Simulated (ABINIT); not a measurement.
**Quasiparticle gap of Te (P3_121) in ABINIT**

Wanted: ground state, empty states, screening and self-energy for Te (P3_121).

Calculated with ABINIT 10.8.3; PBE and many-body steps on it, plane waves.

This is a report of a sequence of runs, with most program output left out.

### 1. Set-up

Symmetry: P3_121, No. 152, trigonal system. The conventional cell has a = 4.457 Å, b = 4.457 Å, c = 5.929 Å, α = 90.00°, β = 90.00°, γ = 120.00°. Nearest to Te lie 2 Te at 2.84 Å.

The cell and positions come from the Crystallography Open Database and are kept as given unless a step says otherwise. Spin-orbit coupling is left out unless a step names it.

### 2. Ground state

This step: ABINIT 10.8.3; DFT, PBE, plane waves, norm-conserving pseudopotentials.

The ground-state density comes first.

run.abi reads:

```
acell 3*1.0 Angstrom
rprim 
  4.457199999972 0.000000000006 0.000000000000
  -2.228599999992 3.860048429721 0.000000000000
  0.000000000000 0.000000000000 5.929000000000
ntypat 1
znucl 52
natom 3
typat 1 1 1
xred 
  0.263300000000 0.000000000000 0.333333333333
  -0.000000000000 0.263300000000 0.666666666667
  0.736700000000 0.736700000000 -0.000000000000
pp_dirpath "pseudos"
pseudos "Te.upf"
ecut 39
ngkpt 6 6 4
nshiftk 1
shiftk 0 0 0
kptopt 1
chksymbreak 0
nband 41
occopt 1
tolvrs 1e-10
nstep 60
prtwf 0
optforces 0
optstress 0
indata_prefix "in"
outdata_prefix "out"
tmpdata_prefix "tmp"
```

The run is started by

```bash
OMP_NUM_THREADS=1 mpirun -n 8 abinit run.abi > log
```

Run time: 79 s. Hardware: 8 MPI ranks of Intel Xeon Platinum 8259CL at 2.50GHz (Skylake/Cascade Lake), shared host; peak memory 0.9 GiB; 10 min of CPU time.

This step gave:

```
total energy               : -22897.2018 eV
gap                        : 0.1899 eV
k of the valence top       : 0.3333, 0.3333, 0.5
k of the conduction bottom : 0.3333, 0.3333, 0.5
least direct gap           : 0.1899 eV
```

The gap is direct, at (0.333, 0.333, 0.500).

### 3. Bands along the symmetry lines

The cheap functional maps the bands first; the places of the edges decide which points the dearer methods must see.

run.abi reads:

```
acell 3*1.0 Angstrom
rprim 
  4.457199999972 0.000000000006 0.000000000000
  -2.228599999992 3.860048429721 0.000000000000
  0.000000000000 0.000000000000 5.929000000000
ntypat 1
znucl 52
natom 3
typat 1 1 1
xred 
  0.263300000000 0.000000000000 0.333333333333
  -0.000000000000 0.263300000000 0.666666666667
  0.736700000000 0.736700000000 -0.000000000000
pp_dirpath "pseudos"
pseudos "Te.upf"
ecut 39
iscf -2
irdden 1
kptopt 0
nkpt 75
kpt 
  0.00000000 0.00000000 0.00000000
  0.06250000 0.00000000 0.00000000
  0.12500000 0.00000000 0.00000000
  0.18750000 0.00000000 0.00000000
  0.25000000 0.00000000 0.00000000
  0.31250000 0.00000000 0.00000000
  0.37500000 0.00000000 0.00000000
  0.43750000 0.00000000 0.00000000
  0.50000000 0.00000000 0.00000000
  0.47916667 0.04166667 0.00000000
  0.45833333 0.08333333 0.00000000
  0.43750000 0.12500000 0.00000000
  0.41666666 0.16666666 0.00000000
  0.39583333 0.20833333 0.00000000
  0.37500000 0.25000000 0.00000000
  0.35416666 0.29166666 0.00000000
  0.33333333 0.33333333 0.00000000
  0.29166666 0.29166666 0.00000000
  0.25000000 0.25000000 0.00000000
  0.20833333 0.20833333 0.00000000
  0.16666666 0.16666666 0.00000000
  0.12500000 0.12500000 0.00000000
  0.08333333 0.08333333 0.00000000
  0.04166667 0.04166667 0.00000000
  0.00000000 0.00000000 0.00000000
  0.00000000 0.00000000 0.06250000
  0.00000000 0.00000000 0.12500000
  0.00000000 0.00000000 0.18750000
  0.00000000 0.00000000 0.25000000
  0.00000000 0.00000000 0.31250000
  0.00000000 0.00000000 0.37500000
  0.00000000 0.00000000 0.43750000
  0.00000000 0.00000000 0.50000000
  0.06250000 0.00000000 0.50000000
  0.12500000 0.00000000 0.50000000
  0.18750000 0.00000000 0.50000000
  0.25000000 0.00000000 0.50000000
  0.31250000 0.00000000 0.50000000
  0.37500000 0.00000000 0.50000000
  0.43750000 0.00000000 0.50000000
  0.50000000 0.00000000 0.50000000
  0.47916667 0.04166667 0.50000000
  0.45833333 0.08333333 0.50000000
  0.43750000 0.12500000 0.50000000
  0.41666666 0.16666666 0.50000000
  0.39583333 0.20833333 0.50000000
  0.37500000 0.25000000 0.50000000
  0.35416666 0.29166666 0.50000000
  0.33333333 0.33333333 0.50000000
  0.29166666 0.29166666 0.50000000
  0.25000000 0.25000000 0.50000000
  0.20833333 0.20833333 0.50000000
  0.16666666 0.16666666 0.50000000
  0.12500000 0.12500000 0.50000000
  0.08333333 0.08333333 0.50000000
  0.04166667 0.04166667 0.50000000
  0.00000000 0.00000000 0.50000000
  0.50000000 0.00000000 0.50000000
  0.50000000 0.00000000 0.43750000
  0.50000000 0.00000000 0.37500000
  0.50000000 0.00000000 0.31250000
  0.50000000 0.00000000 0.25000000
  0.50000000 0.00000000 0.18750000
  0.50000000 0.00000000 0.12500000
  0.50000000 0.00000000 0.06250000
  0.50000000 -0.00000000 0.00000000
  0.33333333 0.33333333 0.50000000
  0.33333333 0.33333333 0.43750000
  0.33333333 0.33333333 0.37500000
  0.33333333 0.33333333 0.31250000
  0.33333333 0.33333333 0.25000000
  0.33333333 0.33333333 0.18750000
  0.33333333 0.33333333 0.12500000
  0.33333333 0.33333333 0.06250000
  0.33333333 0.33333333 0.00000000
istwfk *1
nband 43
nbdbuf 2
tolwfr 1e-08
nstep 40
prtwf 0
prtvol 0
indata_prefix "in"
outdata_prefix "out"
tmpdata_prefix "tmp"
```

The job ended after 1.8 min (8 MPI ranks; peak memory 1 GiB; 14 min of CPU time).

Numbers from this step:

```yaml
gap: 0.1742 eV
k_of_the_valence_top: 0.3542, 0.2917, 0.5
k_of_the_conduction_bottom: 0.3333, 0.3333, 0.5
least_direct_gap: 0.1899 eV
```

The gap is 0.174 eV, −0.016 eV from the run before at this level.

Electronic bands along the path, in eV, zero at the top of the highest filled band:

| point | band 33 | band 34 | band 35 | band 36 | band 37 | band 38 | band 39 | band 40 |
| --- | --- | --- | --- | --- | --- | --- | --- | --- |
| Γ | -2.80 | -1.65 | -1.65 | -0.75 | 1.04 | 1.04 | 1.67 | 4.99 |
| halfway | -3.36 | -1.57 | -1.04 | -0.82 | 0.93 | 1.15 | 1.99 | 3.89 |
| M | -3.53 | -3.47 | -1.12 | -0.85 | 0.93 | 1.04 | 3.05 | 3.76 |
| halfway | -3.38 | -3.33 | -1.93 | -1.85 | 1.80 | 2.17 | 3.56 | 3.84 |
| K | -3.05 | -3.05 | -2.88 | -2.62 | 2.88 | 2.88 | 3.23 | 4.87 |
| halfway | -3.02 | -1.83 | -1.37 | -1.36 | 1.58 | 1.59 | 1.97 | 4.30 |
| Γ | -2.80 | -1.65 | -1.65 | -0.75 | 1.04 | 1.04 | 1.67 | 4.99 |
| halfway | -2.51 | -1.49 | -1.47 | -0.81 | 0.74 | 0.76 | 1.17 | 4.45 |
| A | -2.66 | -1.34 | -1.06 | -1.06 | 0.55 | 0.61 | 0.61 | 4.06 |
| halfway | -3.14 | -2.01 | -1.87 | -1.31 | 1.29 | 1.88 | 2.22 | 4.53 |
| L | -3.65 | -2.39 | -2.05 | -0.22 | 0.79 | 1.95 | 2.58 | 4.58 |
| halfway | -4.38 | -1.45 | -1.30 | -0.12 | 0.74 | 1.62 | 2.11 | 4.93 |
| H | -4.98 | -1.05 | -0.02 | -0.02 | 0.17 | 1.45 | 1.45 | 5.90 |
| halfway | -3.70 | -1.93 | -1.64 | -0.78 | 0.84 | 2.12 | 2.30 | 4.66 |
| A | -2.66 | -1.34 | -1.06 | -1.06 | 0.55 | 0.61 | 0.61 | 4.06 |
| jump to L | -3.65 | -2.39 | -2.05 | -0.22 | 0.79 | 1.95 | 2.58 | 4.58 |
| halfway | -3.56 | -2.08 | -1.72 | -1.41 | 1.21 | 1.95 | 2.68 | 3.83 |
| M | -3.53 | -3.47 | -1.12 | -0.85 | 0.93 | 1.04 | 3.05 | 3.76 |
| jump to H | -4.98 | -1.05 | -0.02 | -0.02 | 0.17 | 1.45 | 1.45 | 5.90 |
| halfway | -4.14 | -2.55 | -1.52 | -1.06 | 1.78 | 2.43 | 2.50 | 5.35 |
| K | -3.05 | -3.05 | -2.88 | -2.62 | 2.88 | 2.88 | 3.23 | 4.87 |

### 4. Empty states on the mesh, 3×3×2 mesh, 83 bands

The sums over transitions need many empty states on a uniform mesh; this step solves for them.

run.abi reads:

```
acell 3*1.0 Angstrom
rprim 
  4.457199999972 0.000000000006 0.000000000000
  -2.228599999992 3.860048429721 0.000000000000
  0.000000000000 0.000000000000 5.929000000000
ntypat 1
znucl 52
natom 3
typat 1 1 1
xred 
  0.263300000000 0.000000000000 0.333333333333
  -0.000000000000 0.263300000000 0.666666666667
  0.736700000000 0.736700000000 -0.000000000000
pp_dirpath "pseudos"
pseudos "Te.upf"
ecut 39
ngkpt 3 3 2
nshiftk 1
shiftk 0 0 0
kptopt 1
chksymbreak 0
iscf -2
irdden 1
istwfk *1
nband 83
nbdbuf 6
tolwfr 1e-09
nstep 60
prtvol 0
indata_prefix "in"
outdata_prefix "out"
tmpdata_prefix "tmp"
```

The run is started by

```bash
OMP_NUM_THREADS=1 mpirun -n 6 abinit run.abi > log
```

Wall time 39 s (6 MPI ranks); peak memory 0.56 GiB; 3.8 min of CPU time.

Numbers from this step:

| Property | Result |
| --- | --- |
| gap | 0.1899 eV |
| k of the valence top | 0.3333, 0.3333, 0.5 |
| k of the conduction bottom | 0.3333, 0.3333, 0.5 |
| least direct gap | 0.1899 eV |
| k points computed | 6 |
| lowest point of the top converged band, above the valence top | 23.88 eV |

On this mesh the gap is 0.190 eV.

### 5. Screening, 3×3×2 mesh, 77 bands, screening to 87.1 eV

The RPA dielectric matrix is built and inverted for each q.

This step: RPA screening on PBE, plane waves, norm-conserving pseudopotentials.

Changes to run.abi since step 4:

```diff
@@ -21,10 +21,11 @@
 chksymbreak 0
-iscf -2
-irdden 1
 istwfk *1
-nband 83
-nbdbuf 6
-tolwfr 1e-09
-nstep 60
-prtvol 0
+occopt 1
+irdwfk 1
+optdriver 3
+nband 77
+ecuteps 3.2
+inclvkb 2
+awtr 1
+symchi 1
 indata_prefix "in"
```

The run is started by

```bash
OMP_NUM_THREADS=1 mpirun -n 8 abinit run.abi > log
```

Wall time 25 s (8 MPI ranks); peak memory 2.1 GiB; 3.3 min of CPU time.

This step gave:

```
ε∞ with local fields, on this mesh, along the program's q direction : 1236
the same without local fields                                       : 1543
plasma frequency                                                    : 31.20 eV
plane waves in the screening matrix                                 : 183
```

Local fields lower ε∞ by 20 %. The value itself is an artefact of the mesh, where one narrow direct gap carries too much weight.

### 6. Self-energy, 3×3×2 mesh, 77 bands, screening to 87.1 eV

The self-energy is evaluated for the states that the input lists, and the levels follow from it, in one-shot runs by the linearised quasiparticle equation.

This step: G0W0 on PBE, plane waves, norm-conserving pseudopotentials.

Changes to run.abi since step 5:

```diff
@@ -24,8 +24,17 @@
 irdwfk 1
-optdriver 3
+optdriver 4
 nband 77
+gwcalctyp 0
+ecutsigx 39
+symsigma 1
+nkptgw 2
+kptgw 
+  0.3333333333 0.3333333333 0.5000000000
+  0.0000000000 0.0000000000 0.0000000000
+bdgw 
+  35 39
+  34 38
 ecuteps 3.2
-inclvkb 2
-awtr 1
-symchi 1
+irdscr 1
+ppmodel 1
 indata_prefix "in"
```

Run time: 7 s. Hardware: 8 MPI ranks; peak memory 1.3 GiB.

Numbers from this step:

```yaml
g0w0_gap_on_the_points_computed: 0.4220 eV
starting_gap_on_the_mesh: 0.1899 eV
k_of_the_valence_top: 0.3333, 0.3333, 0.5
k_of_the_conduction_bottom: 0.3333, 0.3333, 0.5
z_at_the_valence_top: 0.79
z_at_the_conduction_bottom: 0.793
least_direct_g0w0_gap_on_the_computed_points: 0.4220 eV
```

The gap on the mesh goes from 0.19 eV to 0.42 eV, a correction of +0.23 eV.

Limits: finite bands, cutoff and mesh; model gap, bands may invert with spin-orbit coupling; no spin-orbit coupling; coarse k mesh. v1 is the top filled band, c1 the lowest empty one. Levels before and after the correction, in eV, zero at the valence-band top of each column:

|  | conduction bottom | valence top |
| --- | --- | --- |
| Kohn-Sham | 0.19 | 0.00 |
| G0W0 | 0.42 | 0.00 |

|  | level | energy (eV) |
| --- | --- | --- |
| Kohn-Sham | (0.333 0.333 0.5) v2-v1 | 0.000 |
| Kohn-Sham | (0.333 0.333 0.5) c1 | 0.190 |
| Kohn-Sham | (0.333 0.333 0.5) c2-c3 | 1.468 |
| G0W0 | (0.333 0.333 0.5) v2-v1 | 0.000 |
| G0W0 | (0.333 0.333 0.5) c1 | 0.422 |
| G0W0 | (0.333 0.333 0.5) c2-c3 | 1.726 |

### 7. Where the time went

Times are wall times on the hardware named with each run, good to a factor of about two.

| step | time | share | memory (GiB) |
| --- | --- | --- | --- |
| ground state | 79 s | 31 % | 0.9 |
| bands along the symmetry lines | 1.8 min | 41 % | 1.0 |
| empty states on the mesh | 39 s | 15 % | 0.56 |
| screening | 25 s | 10 % | 2.1 |
| self-energy | 7 s | 3 % | 1.3 |

### 8. What came out

```
PBE gap              : 0.17 eV, indirect (only 16 meV under the direct gap)
G0W0 gap on the mesh : 0.42 eV
GW settings          : 3×3×2 mesh, 77 bands, screening to 87.1 eV, Godby-Needs plasmon pole
known limits         : not at the basis limit; model gap, bands may invert with spin-orbit coupling; screening runs away on this mesh; no spin-orbit coupling; coarse k mesh
```

In words: G0W0 moves the gap on the mesh from 0.19 eV to 0.42 eV (+0.23 eV), with Z of 0.79 and 0.79 at the edges. Local fields lower the RPA ε∞ on this mesh from 1543.42 to 1235.92; a Γ-centred mesh this coarse tends to raise both, most where the direct gap is narrow, while a short band sum lowers them. Only 2 of the mesh's irreducible points were corrected, so a valley elsewhere could overtake. Bands and cutoff are finite, so the gap is not at the basis limit. The miss can reach some tenths of an eV and take either sign; the mesh is an error of its own. In the G0W0 run levels were corrected at 2 k points alone, so a gap called «on the mesh» is the least over those, and an edge elsewhere would be missed. The 3×3×2 mesh is coarse for this cell, which bears on the long-range parts of exchange and screening. With atoms this heavy and so narrow a gap, spin-orbit coupling can invert the bands. These scalar-relativistic gaps are then model values, not to be set against experiment, and a spin-orbit change taken from DFT can't simply be added. On this mesh the RPA ε∞ passes 90, more than nearly any semiconductor shows; a coarse mesh does this where one point with a narrow direct gap carries much weight. The screening is then too strong, and the G0W0 gap should not be taken as the material's.

[Paths, hosts, dates, memory and timing lines, banners, echoed tables and standing remarks are left out of the program output.]

[Logs are printed without paths, hosts, clocks, repeated set-up lines and the standing remarks that a program may print on its own settings, such as how far it seeks lower states.]

[Runs of the session that timed out or met a known fault of the program may be left out.]

[Hosts, paths, dates, database ids (printed as entryN), source tags and the programs' standing remarks are cut or masked in the printed files.]

[G0W0 gaps are taken among the corrected bands and points alone; a level outside them can change the order at an edge.]

[Where the unnamed code stands beside ABINIT at settings called matched, ABINIT's density can come from a denser mesh and the files from another edition; pairs whose starting gaps differed by over 0.03 eV were left out, so agreement reads better than it is.]
